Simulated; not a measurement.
# V_S (site 1) in SrAl2S4 (Cccm), charge −1, part 2 of 2

One charge state (−1) of a vacancy in SrAl2S4 (Cccm), run in a cell of 56 host atoms with 1 S taken out.

Plane-wave PAW DFT, PBEsol; relaxation and single points of a defect supercell at fixed charge in a uniform background.

So far: Starting point; Relaxing the atoms, PBEsol.

## 2. Relaxing the atoms, PBEsol (continued)

Level of this step: plane-wave PAW DFT, PBEsol; relaxation of all atoms of a defect supercell at fixed charge in a uniform background.

Step by step:

```
step  energy less that of the first step (eV)  largest force component (eV/Å)
   1                                   0.0000                          1.5719
   2                                  -0.9237                          0.6781
   3                                  -1.1974                          0.2345
   4                                  -1.2247                          0.0990
   5                                  -1.2259                          0.0759
   6                                  -1.2342                          0.0198
   7                                  -1.2342                          0.0198
   8                                  -1.2350                          0.0171
   9                                  -1.2357                          0.0148
  10                                  -1.2371                          0.0321
  11                                  -1.2289                          0.1728
  12                                  -1.2390                          0.0289
  13                                  -1.2360                          0.0988
  14                                  -1.2394                          0.0134
```

Relaxation steps 11, 13 were tried and not accepted.

The atoms that moved most (Å, from the sites as typed, ahead of the random displacement, the mean shift of all atoms taken out):

```
atom      dx      dy      dz  length
Al13   0.168   0.395  -0.184   0.467
Al10  -0.091   0.250   0.101   0.284
 S46   0.101   0.129  -0.084   0.184
 Sr1   0.014   0.109  -0.113   0.158
 Sr6  -0.045  -0.089   0.085   0.131
 S28  -0.018   0.122  -0.034   0.128
 S45   0.074  -0.065   0.069   0.121
 Sr2   0.077  -0.082  -0.029   0.116
```

The largest force component ends at 0.0134 eV/Å, within the tolerance of 0.02 eV/Å. The energy fell by 1.24 eV, counted from the randomly displaced start.

Neighbours of the ideal centre at the end:

```
atom  distance (Å)
Al13         1.869
Al10         2.047
 Sr6         2.958
 Sr2         3.060
 S29         3.233
 S28         3.308
 S30         3.640
Al12         3.675
 S55         3.726
 S46         3.734
```

## 3. Levels and charges at this geometry

The relaxed structure is kept and the sampling changed to a 2×2×2 shifted mesh. This run also reports how far each state near the gap is spread, and the spin density at the nuclei.

The sampling is now a 2×2×2 shifted mesh.

Input file qm1_M1.point/input.yaml:

```yaml
crystal:
  checkpoint: "../qm1_M1.relax.run"
  host: checkpoint
total_charge: -1
basis:
  ecutwfc: 420
  xc_grid: 2
hamiltonian:
  xc: pbesol
kpoints:
  mp_grid: { grid: [2, 2, 2], shift: [0.5, 0.5, 0.5] }
magnetization:
  spin_polarized: true
  initial_magnetization: 1
  spin_locking: { lock_magnetization: hard }
scf:
  occupations: { method: fermi_dirac, width: 0.01 }
  max_iter: 100
output:
  forces: true
  eigenvalues: true
  charged_corrections:
    epsilon: [5.15, 4.65, 4.64]
    static_epsilon: [9.32, 8.46, 7.92]
    defect_position: [0.322457, 0.677543, 0.588355]
  eigenstates: { localisation: true }
  populations: true
  efg: {}
checkpoint:
  read: "../qm1_M1.relax.run"
  write: "../qm1_M1.point.run"
  compress: false
  write_wavefunctions: false
  write_every: 100000
```

Command:

```sh
$ dft run input.yaml --threads 4 --pin off --max-ram 6594MiB --backend cpu --events-out ev --progress --plain --runs-dir out
```

Numbers of over 12 decimals in the logs are rounded to 6 here.

Output:

```text
[...]
crystal.checkpoint: the structure is that of <dir>, a `relax` run, at its step 14: its result, under pbesol at a charge of -1 e; 55 atoms read, 0 with a starting moment; crystal.structure_sha256 for this input is
Sr: output.efg is read without spin–orbit coupling, which moves field gradients at and beside such atoms by some per cent and up to a factor of two; PAW files take it under magnetization.noncollinear and magnetization.spin_orbit
[...]
Crystal: 55 atoms, lattice volume = 1277.713 Å³
Basis set: ecut = 420 eV, 24919 PW (Γ), exchange–correlation on 200×162×160 points (8 copies of the dense FFT grid, shifted against one another)
Bands: 213, of which v1, the nominal top of the filled ones, is band 158 counted from 1 (157 counted from 0)
Symmetry: 1 space group operations
[...]
k-points: 4 of 8 (time reversal used)
[...]
Stability of the state it starts from, as read at its close in the collinear treatment: not read negative (Ritz values of 1 − χ₀K, real part plus size of imaginary part, from 1.0 to 1.3, by its mixing steps under no symmetry); [...]
Starting moments: Σ|m| = 1 μB on 55 of 55 sites; this step starts from the density that it was given
[...]
iter 1 solved again at ethr=1.62e-6 eV; its pass at ethr=3.10e-3 eV (dr2=5.11e-3 eV) is discarded
[...]
SCF iter   7: F=-63833.793568 eV  HF=-63833.793567 eV  |F-HF|=1.75e-8  |Δ(HF+E_count)|=   3.04e-7  Δρ=4.24e-7 (↑4.23e-7 ↓4.24e-7)  dr2=2.27e-8  dr2_m=4.66e-11  M=1.000 μB ∫|m|=1.082 μB  ethr=3.17e-11  ⟨swp⟩=10.4  Hψ=8875  notcnv=0
SCF 1 converged in 7 iterations: F = -63833.793568 eV  dr2 = 2.27e-8
[...]
SCF converged after 7 iterations
[...]
Magnetization: 1.0000 μB (158.0000 up, 157.0000 down)
Absolute magnetization: 1.0829 μB (∫|ρ↑−ρ↓|, with the PAW one-centre terms)
[...]
Per-site moments (μB) at R_I (Å): [(0.0017886, 1.236350), (0.021494, 1.245777), (0.00069338, 1.255898), [... 52 left out ...]
Free energy (F): -63833.793568 eV
[...]
Internal energy: -63833.793568 eV  (E = F + TS)
E sigma→0 (E₀):  -63833.793568 eV
Fermi energy:    7.442982 (↑ 7.647984, ↓ 6.615637) eV
[...]
--- Forces (eV/Å), atoms counted from 1 ---
  atom   1  Sr     0.01758809     0.00690342    -0.00437055
  atom   2  Sr    -0.02263757     0.01417766     0.00549944
  [... 3 atoms left out ...]
  atom   6  Sr    -0.01295311     0.00625647    -0.01496239
  [... 3 atoms left out ...]
  atom  10  Al    -0.05246885    -0.03261518     0.00262642
  [... 1 atom left out ...]
  atom  12  Al     0.00414870    -0.01290332    -0.00072323
  atom  13  Al     0.03601327    -0.01651405    -0.00088218
  [... 14 atoms left out ...]
  atom  28  S      0.03035029    -0.01247977     0.01620601
  atom  29  S     -0.01669008    -0.01221594     0.00124356
  atom  30  S      0.03093697     0.00107623     0.00135407
  [... 15 atoms left out ...]
  atom  46  S     -0.01385042    -0.01261248     0.02565919
  [... 8 atoms left out ...]
  atom  55  S     -0.04767980     0.00791149    -0.02647699
  max |Σ_I F_I| component: 2.11e-5 eV/Å
--- PAW observables at the nuclei: V_zz in 10²¹ V/m², potentials from the cell's mean, atoms counted from 1 ---
  [... 2 lines on atoms farther from the defect left out ...]
  atom   2  Sr V_zz =    +4.248280   η = 0.2075   by run symmetry: allowed
            electrostatic potential = -5505.991280 V   contact ρ = 400380.541817 e/Å³   contact ρ_s (e/Å³): all electrons +0.240221, valence +0.238300
  [... 6 lines on atoms farther from the defect left out ...]
  atom   6  Sr V_zz =    +3.909851   η = 0.3510   by run symmetry: allowed
[...]
atom  10  Al V_zz =    +1.854686   η = 0.5695   by run symmetry: allowed
[...]
atom  12  Al V_zz =    -1.215955   η = 0.0906   by run symmetry: allowed
[...]
atom  13  Al V_zz =    -2.183418   η = 0.6216   by run symmetry: allowed
[...]
atom  28  S  V_zz =    -4.318209   η = 0.2912   by run symmetry: allowed
[...]
atom  29  S  V_zz =    -5.459973   η = 0.5975   by run symmetry: allowed
[...]
atom  30  S  V_zz =    -5.033822   η = 0.7027   by run symmetry: allowed
[...]
atom  46  S  V_zz =    -4.900203   η = 0.7952   by run symmetry: allowed
[...]
atom  55  S  V_zz =    -5.580879   η = 0.5089   by run symmetry: allowed
[...]
F Makov-Payne    = n/a  (the rows are of the electrons' constant alone; dft place-levels tells what screens the charge)
[...]
--- Band table (eV; the first three rows and the last of 8) ---
[...]
[... further k-points left out ...]
--- Löwdin populations: 55 sites ---
  site symbol       q [e]    m [muB]
     0     Sr      8.3393     0.0049
     1     Sr      8.3167     0.0035
  [... 3 atoms left out ...]
     5     Sr      8.3243     0.0043
  [... 3 atoms left out ...]
     9     Al      2.9626     0.2950
  [... 1 atom left out ...]
    11     Al      2.4620     0.0045
    12     Al      2.9078     0.3432
  [... 14 atoms left out ...]
    27      S      6.6550    -0.0056
    28      S      6.5778     0.0033
    29      S      6.5621     0.0025
  [... 15 atoms left out ...]
    45      S      6.6104     0.0144
  [... 8 atoms left out ...]
    54      S      6.5971     0.0153
  spilling = 0.012831 (of n_electrons = 315.000000)
```

Elapsed: 45 s, on 4 threads of AMD EPYC 9R45, shared host; peak memory 5.3 GiB; 2.9 min of CPU time.

In the SCF lines HF is the Harris–Foulkes energy and dr2 the Hartree energy of the density residual, in eV; the loop may stop once dr2 is under the threshold and the program's other checks hold. Hψ counts applications of the Hamiltonian.

Under PBEsol at a 2×2×2 shifted mesh the largest force component on this structure is 0.05 eV/Å.

States next to the filling edge at the first k-point, on the run's own zero (eigenstates.tsv). The participation number counts the atoms that a state is spread over, of 55; bands count from 0.

```
spin  band  energy (eV)  occupation  participation  largest share on  share
down   151        4.042        1.00           28.1               S26   0.07
down   152        4.066        1.00           31.6               S26   0.05
down   153        4.094        1.00           22.9               S32   0.06
down   154        4.166        1.00           14.2               S46   0.13
down   155        4.340        1.00            9.1               S28   0.26
down   156        5.528        1.00            6.3              Al13   0.26
down   157        7.672        0.00           10.4              Al13   0.22
down   158        8.246        0.00           41.2               Sr4   0.06
down   159        8.275        0.00           35.6              Al13   0.07
down   160        8.338        0.00           48.4              Al21   0.03
down   161        8.403        0.00           47.2              Al10   0.05
  up   152        4.062        1.00           29.6               S42   0.06
  up   153        4.092        1.00           23.0               S32   0.06
  up   154        4.151        1.00           15.1               S46   0.13
  up   155        4.330        1.00            9.0               S28   0.27
  up   156        5.282        1.00            6.6              Al13   0.26
  up   157        7.193        1.00            8.1              Al13   0.25
  up   158        8.188        0.00           22.5              Al13   0.12
  up   159        8.228        0.00           40.9               Sr2   0.06
  up   160        8.319        0.00           47.7               Al9   0.04
  up   161        8.368        0.00           47.9              Al24   0.04
  up   162        8.422        0.00           46.9               Sr6   0.04
```

Under PBEsol at the first k-point of a 2×2×2 shifted mesh, the highest filled state is spin up, spread over 8 of 55 atoms, and the lowest empty one, 0.48 eV above it, is spin down, spread over 10 of 55 atoms.

Valence electrons by atom (Löwdin), nearest atoms first, with the excess over far atoms of the same element, which can also hold differences between inequivalent host sites (the log counts sites from 0):

```
atom  distance from the centre (Å)  electrons  excess
Al13                          1.87      2.908   0.446
Al10                          2.05      2.963   0.501
 Sr6                          2.96      8.324  -0.005
 Sr2                          3.06      8.317  -0.013
 S29                          3.23      6.578   0.003
 S28                          3.31      6.655   0.081
 S30                          3.64      6.562  -0.012
Al12                          3.68      2.462   0.000
```

The largest moments in the atoms' spheres: Al13 0.11, Al10 0.08, S52 0.03, S45 0.03, Sr2 0.02, S55 0.01 μB.

Contact couplings A = (2/3) μ0 ge μB gN μN ρs / (2S h), for each element's most abundant magnetic isotope:

```
atom  isotope  distance from the centre (Å)  contact spin density (e/Å³)  A (MHz)
Al13     27Al                          1.87                         4.89    844.3
Al10     27Al                          2.05                         3.65    630.2
 Al9     27Al                          5.46                        0.251     43.3
Al15     27Al                          5.81                        0.249     43.0
 S52      33S                          4.00                        0.560     28.5
 S45      33S                          3.87                        0.480     24.4
Al20     27Al                          5.68                        0.102     17.7
 S30      33S                          3.64                        0.325     16.6
 S29      33S                          3.23                        0.294     15.0
 S46      33S                          3.73                        0.246     12.5
```

## 4. A twin run

The first relaxation is repeated from another random start, with a change in its input.

Input file qm1_M1.try0/input.yaml:

```yaml
crystal:
  lattice:
    - [0.0, 10.36681639, 10.41477586]
    - [5.91708552, 0.0, 10.41477586]
    - [5.91708552, 10.36681639, 0.0]
  atoms:
    - { symbol: Sr, position: [0.375, 0.875, 0.125] }
    - { symbol: Sr, position: [0.375, 0.875, 0.625] }
[... 3 atom lines left out ...]
    - { symbol: Sr, position: [0.125, 0.625, 0.875] }
[... 3 atom lines left out ...]
    - { symbol: Al, position: [0.11860937, 0.88139063, 0.61981373] }
[... 1 atom line left out ...]
    - { symbol: Al, position: [0.61860937, 0.38139063, 0.61981373] }
    - { symbol: Al, position: [0.38139063, 0.61860937, 0.38018627] }
    - { symbol: Al, position: [0.38139063, 0.61860937, 0.88018627] }
[... 13 atom lines left out ...]
    - { symbol: S, position: [0.17636382, 0.82363618, 0.40893285] }
    - { symbol: S, position: [0.17636382, 0.82363618, 0.90893285] }
    - { symbol: S, position: [0.67636382, 0.32363618, 0.40893285] }
[... 14 atom lines left out ...]
    - { symbol: S, position: [0.08256905, 0.08256905, 0.66743095] }
[... 7 atom lines left out ...]
    - { symbol: S, position: [0.41743095, 0.41743095, 0.83256905] }
[... 1 atom line left out ...]
    - { symbol: S, position: [0.91743095, 0.91743095, 0.83256905] }
  host:
    repeats: [1, 1, 1]
    atoms:
      - { symbol: Sr, position: [0.375, 0.875, 0.125] }
      - { symbol: Sr, position: [0.375, 0.875, 0.625] }
      # ... 54 more atoms of the perfect host
total_charge: -1
basis:
  ecutwfc: 420
  xc_grid: 2
hamiltonian:
  xc: pbesol
kpoints:
  mp_grid: { grid: [1, 1, 1] }
magnetization:
  spin_polarized: true
  initial_magnetization: 1
  spin_locking: { lock_magnetization: hard }
scf:
  occupations: { method: fixed }
  max_iter: 100
output:
  forces: true
  charged_corrections:
    epsilon: [5.15, 4.65, 4.64]
    static_epsilon: [9.32, 8.46, 7.92]
    defect_position: [0.322457, 0.677543, 0.588355]
relax:
  f_tol: 0.02
  max_steps: 40
  random_displacement: { amplitude: 0.05, seed: 5840 }
  constraints:
    - { sites: [0, 2, 3, 4, 6, 7, 8, 10, 14, 15, 16, 17, 18, 19, 20, 21, 22, 23, 24, 25, 26, 30, 31, 32, 33, 34, 35, 36, 37, 38, 40, 41, 42, 43, 47, 49, 50, 53], fix: xyz }
```

Output:

```text
[...]
Crystal: 55 atoms, lattice volume = 1277.713 Å³
Basis set: ecut = 420 eV, 24919 PW (Γ), exchange–correlation on 200×162×160 points (8 copies of the dense FFT grid, shifted against one another)
Bands: 213, of which v1, the nominal top of the filled ones, is band 158 counted from 1 (157 counted from 0)
Symmetry: 1 space group operations
k-points: 1
[...]
Starting moments: Σ|m| = 1 μB on 55 of 55 sites
[...]
SCF iter   1: F=—  HF=-63843.077010 eV  |F-HF|=—  |Δ(HF+E_count)|=         —  Δρ=1.78e-2 (↑1.77e-2 ↓1.78e-2)  dr2=2.77e1  dr2_m=8.33e-3  M=1.000 μB ∫|m|=1.004 μB  β_m=0.30  ethr=3.10e-3  ⟨swp⟩=9.0  Hψ=1970  notcnv=0  defer=104
[...]
SCF iter  14: F=-63832.686217 eV  HF=-63832.686217 eV  |F-HF|=6.42e-8  |Δ(HF+E_count)|=   4.34e-7  Δρ=1.28e-6 (↑1.28e-6 ↓7.91e-7)  dr2=1.04e-7  dr2_m=4.90e-9  M=1.000 μB ∫|m|=1.116 μB  ethr=2.67e-9  ⟨swp⟩=5.0  Hψ=1053  notcnv=0
SCF 1 converged in 14 iterations: F = -63832.686217 eV  dr2 = 1.04e-7
[...]
relax step   1: F+E_penalty+E_count = -63832.68621672 eV  Δ(F+E_penalty+E_count) = +0.000e0 eV  max|allowed force component| = 1.521e0 eV/Å  Δτ_max = 0.0000 Å  (14 SCF iters, dr2 threshold 1.00e-5 eV, accepted)
[...]
relax step   2: F+E_penalty+E_count = -63833.27425669 eV  Δ(F+E_penalty+E_count) = -5.880e-1 eV  max|allowed force component| = 9.042e-1 eV/Å  Δτ_max = 0.1947 Å  (7 SCF iters, dr2 threshold 1.00e-4 eV, accepted)
[...]
atom   6  Sr     0.00302524     0.00388057    -0.00654999
  [... 3 atoms left out ...]
  atom  10  Al    -0.00919600     0.00140629     0.00160073
  [... 1 atom left out ...]
  atom  12  Al     0.00078631     0.00067140     0.00114521
  atom  13  Al     0.00738243     0.00701559     0.00136167
  [... 14 atoms left out ...]
  atom  28  S      0.00682560     0.00160438    -0.00051374
  atom  29  S     -0.00163281    -0.00405191     0.00073430
  atom  30  S      0.00412309     0.00486831    -0.00029741
  [... 14 atoms left out ...]
  atom  45  S      0.00430897    -0.00033860    -0.00580170
  [... 9 atoms left out ...]
  atom  55  S     -0.00052512    -0.00012269     0.00771305
  max |Σ_I F_I| component: 5.77e-5 eV/Å
[...]
E_corr1          = +0.209054  (monopole, in the medium of both constants, with the held ions' static answer)
[...]
--- Band table (eV) ---
[...]
--- Relaxed structure (6 steps of the walk, 6 accepted, 0 SCFs on fresh bases) ---
  F+E_penalty+E_count = -63833.49107884 eV   max|allowed force component| = 9.196e-3 eV/Å
  atoms:
    - { symbol: Sr, position: [0.375000, 0.875000, 0.125000] }
    - { symbol: Sr, position: [0.364852, 0.878053, 0.626178] }
    [... 3 atoms left out ...]
    - { symbol: Sr, position: [0.121896, 0.635258, 0.869112] }
    [... 3 atoms left out ...]
    - { symbol: Al, position: [0.139510, 0.860208, 0.623010] }
    [... 1 atom left out ...]
    - { symbol: Al, position: [0.619556, 0.380410, 0.618269] }
    - { symbol: Al, position: [0.388088, 0.611849, 0.404967] }
    [... 14 atoms left out ...]
    - { symbol: S, position: [0.183984, 0.815969, 0.411465] }
    - { symbol: S, position: [0.175609, 0.824414, 0.907840] }
    - { symbol: S, position: [0.676248, 0.323742, 0.408011] }
    [... 14 atoms left out ...]
    - { symbol: S, position: [0.078717, 0.087177, 0.668914] }
    [... 9 atoms left out ...]
    - { symbol: S, position: [0.912387, 0.921449, 0.835233] }
[key lines of the parts left out:]
SCF converged after 6 iterations
Magnetization: 1.0000 μB (158.0000 up, 157.0000 down)
Free energy (F): -63833.491079 eV
Fermi energy:    7.426399 (↑ 7.426399, ↓ 5.636453) eV
```

Elapsed: 26 s, on 4 threads; peak memory 1.9 GiB.

The run converged with other settings, drawn as a test and not checked for convergence; the results below rest on the first set.

What was changed: neighbours alone relax (within 4.5 A).

Its energy stands 0.096 eV above that of the sound run.

From the caveats of place-levels on the PBEsol run of this state at a 2×2×2 shifted mesh, each cut to its opening words:

- charge −1 (1 μB): how wide its charge is, is not read beside other atoms or cores, and a band state would take no correction
- charge −1 (1 μB): the far atoms show a dipole or second moment of the defect's charge, for which the correction takes or leaves out 0.08 eV: further moments aren't read, and the [...]
- charge −1 (1 μB): its displacements don't fall off away from the defect: farther atoms stand 0.026 Å off the host's places

## 5. What came out

```yaml
charge: −1
total_moment: 1.00 μB, locked in the input
energy_gained_in_the_first_finished_relaxation_of_this_state_as_set_up: 1.24 eV, from the randomly displaced start
largest_displacement_from_the_ideal_sites: 0.47 Å
atoms_nearest_to_the_centre: Al 1.87, Al 2.05, Sr 2.96, Sr 3.06, S 3.23, S 3.31 Å
correction_by_place_levels_image_charge_and_alignment_pbesol: 0.35 eV
highest_filled_state_at_the_first_k_point: spin up, spread over 8 of 55 atoms
lowest_empty_state_at_the_first_k_point: 0.48 eV above it, spin down, spread over 10 of 55 atoms
largest_contact_hyperfine_coupling: 844 MHz (27Al, Al13)
```

What this shows: At charge −1 the cell relaxes by 1.24 eV from its start (a figure that depends in part on that start) in its first finished relaxation; after the last one (PBEsol) atoms stand up to 0.47 Å from the ideal sites; at the first k-point the highest filled state is spread over 8 of 55 atoms and the lowest empty one lies 0.48 eV above it. place-levels (PBEsol) holds charge −1 at 1 μB, and puts (0/−1) at 3.45 eV above the valence top, with a gap of 3.80 eV. The energy fell by 1.239 eV from the randomly displaced start; against the sites as typed, Al13 ends farthest off, by 0.47 Å, once the mean shift is taken out. Limits: PBEsol makes the gap too small and tends to spread out bound carriers.

[Logs are printed without paths, hosts, clocks, repeated set-up lines and the standing remarks that a program may print on its own settings, such as how far it seeks lower states.]

[Hosts, paths, dates, database ids (printed as entryN), source tags and the programs' standing remarks are cut or masked in the printed files.]

[A defect's name tells the site on which it was built; relaxed atoms can leave that site.]

[For some hosts the program warned that the k-mesh of the response run may be too coarse for force constants and the static dielectric constant; such warnings are not shown here.]
